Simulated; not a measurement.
System: GdFeN2, space group Amm2.

```cif
data_structure
_symmetry_space_group_name_H-M 'P 1'
_symmetry_Int_Tables_number 1
_cell_length_a 7.1606
_cell_length_b 5.1510
_cell_length_c 5.1510
_cell_angle_alpha 47.979
_cell_angle_beta 45.967
_cell_angle_gamma 45.967
_cell_volume 91.60
loop_
_atom_site_label
_atom_site_type_symbol
_atom_site_fract_x
_atom_site_fract_y
_atom_site_fract_z
_atom_site_occupancy
Gd1 Gd 0.01842 0.98158 0.98158 1
Gd2 Gd 0.51842 0.98158 0.98158 1
Fe3 Fe 0.83679 0.41321 0.41321 1
Fe4 Fe 0.33679 0.41321 0.41321 1
N5 N 0.55490 0.52115 0.86906 1
N6 N 0.05490 0.52115 0.86906 1
N7 N 0.55490 0.86906 0.52115 1
N8 N 0.05490 0.86906 0.52115 1
```

Level of theory: LDA with U = 6 eV on Gd f and U = 4.5 eV on Fe d; plane-wave spin-polarised DFT, collinear, default PAW files, self-consistent single point. Run with cutoff 420 eV, 4×8×8 k-mesh, Fermi-Dirac occupations, smearing width 0.02 eV, search for lower states off, initial order antiferro q=(1/2,1/2,1/2) +-+-, supercell matrix ([2, 0, 0], [1, 1, 0], [1, 0, 1]), start orbitals matrices of the lowest run so far, starting moments 7 -7 4 -4 0 0 0 0 μB. Functional: LDA with U = 6 eV on Gd f and U = 4.5 eV on Fe d. The program's own search for lower states was off in the run that this rests on. The 4f shell is half filled, so it carries no orbital moment to first order.

Q: Predict the site moment.

By Hund's rule a half-filled 4f shell holds seven parallel spins, so Gd carries about 7 μB. Opposed moments of equal size cancel, so the cell has no net moment. Symmetry leaves 3 kinds of site among the 8 atoms, and equivalent atoms carry values of equal size. Of the site moment by atom, the largest in size is 6.95 μB, on Gd1.

Site moment by atom:

```
atom  site moment (μB)
 Gd1              6.95
 Gd2             -6.95
 Fe3              1.06
 Fe4             -1.06
  N5             -0.01
  N6              0.01
  N7             -0.01
  N8              0.01
```

Measured cost: 42 s on 2 threads of Arm Neoverse V2, shared host (SCF, LDA+U, spin-polarised, GdFeN2, 8 atoms, k-mesh 4×8×8, cutoff 420 eV).

[Logs and program files are shortened in this print: banners, set-up blocks, solver, clock and traceback lines can be left out without a mark of their own.]

[Logs are printed without paths, hosts, clocks, repeated set-up lines and the standing remarks that a program may print on its own settings, such as how far it seeks lower states.]

[Hosts, paths, dates, database ids (printed as entryN), source tags and the programs' standing remarks are cut or masked in the printed files.]

[Where a cell is said to come from a database of computed structures, the database is the Materials Project.]
